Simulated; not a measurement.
## KPO2F2 (Pnma), displaced supercell: relax, then compare functionals

The script relaxes the structure on one functional and then asks how far other functionals disagree on that geometry.

Calculated with an electronic-structure code; Kohn-Sham DFT, PBE, PAW set soft_1, plane waves; other functionals as single points.

## 1. The structure

The cell holds 48 atoms: 8 K, 8 P, 16 O and 16 F. Its edges and angles: a = 8.039 Å, b = 12.410 Å, c = 7.635 Å, α = 90.0°, β = 90.0°, γ = 90.0°. KPO2F2 (Pnma, entry of the Crystallography Open Database) (cell 8.039, 6.205, 7.635, 90, 90, 90), 1 x 2 x 1 conventional cells; every coordinate displaced by a Gaussian of 0.03 A.

## 2. Running it

The script builds the cell with ASE, from fixed seeds where it draws at random, so the run can be repeated from this text alone. The cell is 7.6 Å or more across in its periodic directions, and the Γ point alone is taken as a first sampling. That is coarse for a crystal this narrow. Occupations are fixed because a gap is expected. The PAW files are read from a folder beside the script (unnamed code's set soft_1), and the density starts from superposed atoms. These files were made with PBE and serve the other functionals as an approximation. No cutoff is typed, so the potentials' recommended one is used (420 eV, 500 eV under r2SCAN). Relaxations have a force tolerance of 0.05 eV/Å and at most 150 steps, at fixed cell. Other functionals then run as single points, where residual forces and pressure hint at how far their own minimum lies, scaled by the stiffness.

Input file study.py:

```python
import time
import warnings
import numpy as np
from ase.neighborlist import neighbor_list
from ase.spacegroup import crystal
import dft as az

warnings.simplefilter("ignore", az.DeckWarning)
u = crystal(['K', 'P', 'O', 'F', 'F'], [[0.1486, 0.25, 0.1444], [0.0917, 0.25, 0.6899], [0.098, 0.0443, 0.7816], [0.9399, 0.25, 0.5644], [0.2287, 0.25, 0.5466]],
            spacegroup=62, setting=1, cellpar=[8.039, 6.205, 7.635, 90, 90, 90])
atoms = u.repeat([1, 2, 1])
atoms.rattle(0.03, seed=70051)
atoms.wrap()
bond_cut = {('F', 'K'): 3.04, ('F', 'P'): 2, ('O', 'K'): 3.52, ('O', 'P'): 1.9}  # longest bond (A)
print("formula", atoms.get_chemical_formula(mode="reduce") if len(atoms) < 20 else atoms.get_chemical_formula())
print("cell (A, deg)", np.round(atoms.cell.cellpar(), 3))

def setup(atoms):
    return (
        az.Crystal.from_ase(atoms)
        .calculation()
        .functional("pbe")
        .pseudopotentials("paw", paw={"folder": "./paw"}, xc_functional="pbe")
        .kpoints(1, 1, 1)
        .occupations("fixed")
    )

def relaxed(atoms):
    steps = []
    calc = setup(atoms).relax(force_tolerance=0.05, max_steps=150).forces()
    keep = lambda event: steps.append(event["data"]) if event["event"] == "relax_step" and event["data"].get("accepted", True) else None
    try:
        az.Session.from_yaml(calc.to_yaml()).plan(threads=4).execute(on_event=keep)
    except az.NonConvergedError as error:
        print("relaxation stopped at the step limit:", str(error).split(". ")[0])
    final = atoms.copy()
    final.set_cell(steps[-1].get("cell_ang", atoms.cell))
    final.positions = steps[-1]["positions_ang"]
    print(f"{len(steps)} steps, energy change {steps[-1]['lagrangian_ev'] - steps[0]['lagrangian_ev']:+.3f} eV, largest force component {steps[-1]['allowed_force_max_ev_ang']:.3f} eV/A", flush=True)
    return final

def gap_of(report):
    e = np.concatenate(report["eigenvalues_ev"]); f = np.concatenate(report["occupations"])
    f = f / f.max()  # a half-filled level counts on both sides, so the gap is then zero
    return e[f > 0.3].max(), e[f < 0.7].min()

free = atoms.copy()
free.set_constraint()
before = setup(free).forces().band_table().stress().run(threads=4).report
start = time.time()
final = relaxed(atoms)
final.set_constraint()
print(f"relaxation took {time.time() - start:.0f} s; cell now", final.cell.cellpar().round(3))
after = setup(final).forces().band_table().stress().run(threads=4).report
print("              F (eV/atom)  largest force  gap (eV)  P (GPa)")
for name, r in (("as built", before), ("relaxed", after)):
    homo, lumo = gap_of(r)
    print(f"{name:12s} {r['free_energy_ev'] / len(atoms):12.5f} {np.linalg.norm(r['forces_ev_ang'], axis=1).max():14.3f} {max(lumo - homo, 0):9.3f} {np.trace(r['stress_gpa']) / 3:8.2f}")

def bonds(a):
    i, j, d = neighbor_list("ijd", a, bond_cut)
    pair = np.array(["-".join(sorted(p)) for p in zip(np.array(a.symbols)[i], np.array(a.symbols)[j])])
    return {str(p): (int((pair == p).sum() // 2), round(float(d[pair == p].mean()), 3), round(float(d[pair == p].std()), 3)) for p in sorted(set(pair))}

print("bonds as built (count, mean, spread):", bonds(atoms))
print("bonds relaxed:                       ", bonds(final))
print("other functionals on the relaxed geometry")
print("    functional  rms force (eV/A)  gap (eV)  P (GPa)  time (s)")
for xc, vdw in [("r2scan", None), ("revpbe", "d3bj"), ("pbesol", None), ("hse06", None)]:
    start = time.time()
    try:
        r = setup(final).functional(xc, dispersion=vdw or 'none').forces().band_table().stress().run(threads=4).report
    except az.DftError as error:
        print(xc, 'failed:', str(error)[:110])
        continue
    homo, lumo = gap_of(r)
    print(f"{xc + ('+' + vdw if vdw else ''):>14s} {np.sqrt(np.mean(np.square(r['forces_ev_ang']))):17.3f} {max(lumo - homo, 0):9.3f} {np.trace(r['stress_gpa']) / 3:8.2f} {time.time() - start:9.1f}", flush=True)
```

Command:

```console
$ python study.py
```

The program printed:

```text
formula F16K8O16P8
cell (A, deg) [ 8.039 12.41   7.635 90.    90.    90.   ]
6 steps, energy change -2.507 eV, largest force component 0.034 eV/A
relaxation took 15 s; cell now [ 8.039 12.41   7.635 90.    90.    90.   ]
              F (eV/atom)  largest force  gap (eV)  P (GPa)
as built       -841.54542          6.957     5.452     8.58
relaxed        -841.59765          0.051     5.424     1.29
bonds as built (count, mean, spread): {'F-K': (8, 2.858, 0.054), 'F-P': (16, 1.553, 0.036), 'K-O': (48, 2.924, 0.142), 'O-P': (16, 1.448, 0.025)}
bonds relaxed:                        {'F-K': (8, 2.806, 0.003), 'F-P': (16, 1.595, 0.001), 'K-O': (48, 2.903, 0.134), 'O-P': (16, 1.488, 0.0)}
other functionals on the relaxed geometry
    functional  rms force (eV/A)  gap (eV)  P (GPa)  time (s)
        r2scan             0.336     6.102    -2.74      15.2
   revpbe+d3bj             0.058     5.664     1.07       4.1
        pbesol             0.133     5.352    -0.88       4.3
         hse06             0.483     7.257    -2.65      45.3
```

The job ended after 93 s (4 threads of Intel Xeon Platinum 8375C at 2.90GHz (Ice Lake), shared host; peak memory 2.2 GiB; 5.3 min of CPU time).

## 3. Looking at the results

The atoms that moved most (Å):

```tsv
atom	dx	dy	dz	length
O34	0.003	0.071	0.096	0.120
F24	0.113	0.034	0.005	0.118
O35	0.015	-0.044	-0.105	0.115
F47	-0.094	-0.016	-0.047	0.107
O9	-0.008	-0.063	0.075	0.098
K2	-0.090	-0.031	0.004	0.096
O33	-0.014	-0.008	0.094	0.096
F17	-0.090	0.029	-0.007	0.095
```

These labels count atoms from 1, where the script counts from 0.

## 4. What came out

```yaml
energy_gained_by_relaxing: 52.2 meV/atom
largest_force: 7.0 → 0.051 eV/Å
gap_on_the_mesh: 5.45 → 5.42 eV
pressure: 8.58 → 1.29 GPa
residual_force_on_the_relaxed_geometry: 0.058 eV/Å (revpbe+D3(BJ)) to 0.48 eV/Å (HSE06)
gap_under_the_other_functionals: 5.35 eV (PBEsol) to 7.26 eV (HSE06)
pressure_under_the_other_functionals: -2.7 GPa (r2SCAN) to 1.1 GPa (revpbe+D3(BJ)), against 1.3 GPa for the relaxing one
```

**Reading.** Relaxing lowers the energy by 52.2 meV/atom over 6 accepted steps, the start counted, which includes undoing the random displacements of the start. Mean bond lengths within the typed cutoffs (spread in brackets): F-K 2.858 (0.054) → 2.806 (0.003) Å; F-P 1.553 (0.036) → 1.595 (0.001) Å; K-O 2.924 (0.142) → 2.903 (0.134) Å; O-P 1.448 (0.025) → 1.488 (0.000) Å. Relaxing leaves the gap within 0.03 eV of its first value. On that geometry HSE06 leaves the largest residual forces, 0.48 eV/Å r.m.s. against 0.011 for the functional that relaxed it. The other functionals move the gap by up to 1.8 eV, against 0.027 eV for the relaxation. Part of the relaxation's effect on the gap and on the spread of bonds only undoes the random displacements. Unless the band edges fold onto the sampled k-points, the gap at this level is narrower than the printed one, by up to an eV in wide bands, and a small gap may close. Local and semilocal functionals put gaps too low. The files' partial waves and projectors were made with PBE, which enters the differences between functionals, as does r2SCAN's higher cutoff. The hybrid runs on one k-point, and its convergence with cell size wasn't tested, so its results are rough. The k-sampling is coarse for a crystal this narrow and wasn't tested: pressures can be off by a GPa or more, gaps can be off by tenths of an eV or more and small forces by their own size; differences on the same mesh are the more reliable part, a hybrid's apart. Notices that the program raised in these runs, those on memory apart (the script silences some of them): stress exchange threshold loose and stress SCF threshold loose.

[Logs are printed without paths, hosts, clocks, repeated set-up lines and the standing remarks that a program may print on its own settings, such as how far it seeks lower states.]

[Hosts, paths, dates, database ids (printed as entryN), source tags and the programs' standing remarks are cut or masked in the printed files.]

[Scripts of this kind were picked in part by their result: those with far moves, changed bonds, near-zero gaps or large misses at database cells are mostly left out.]
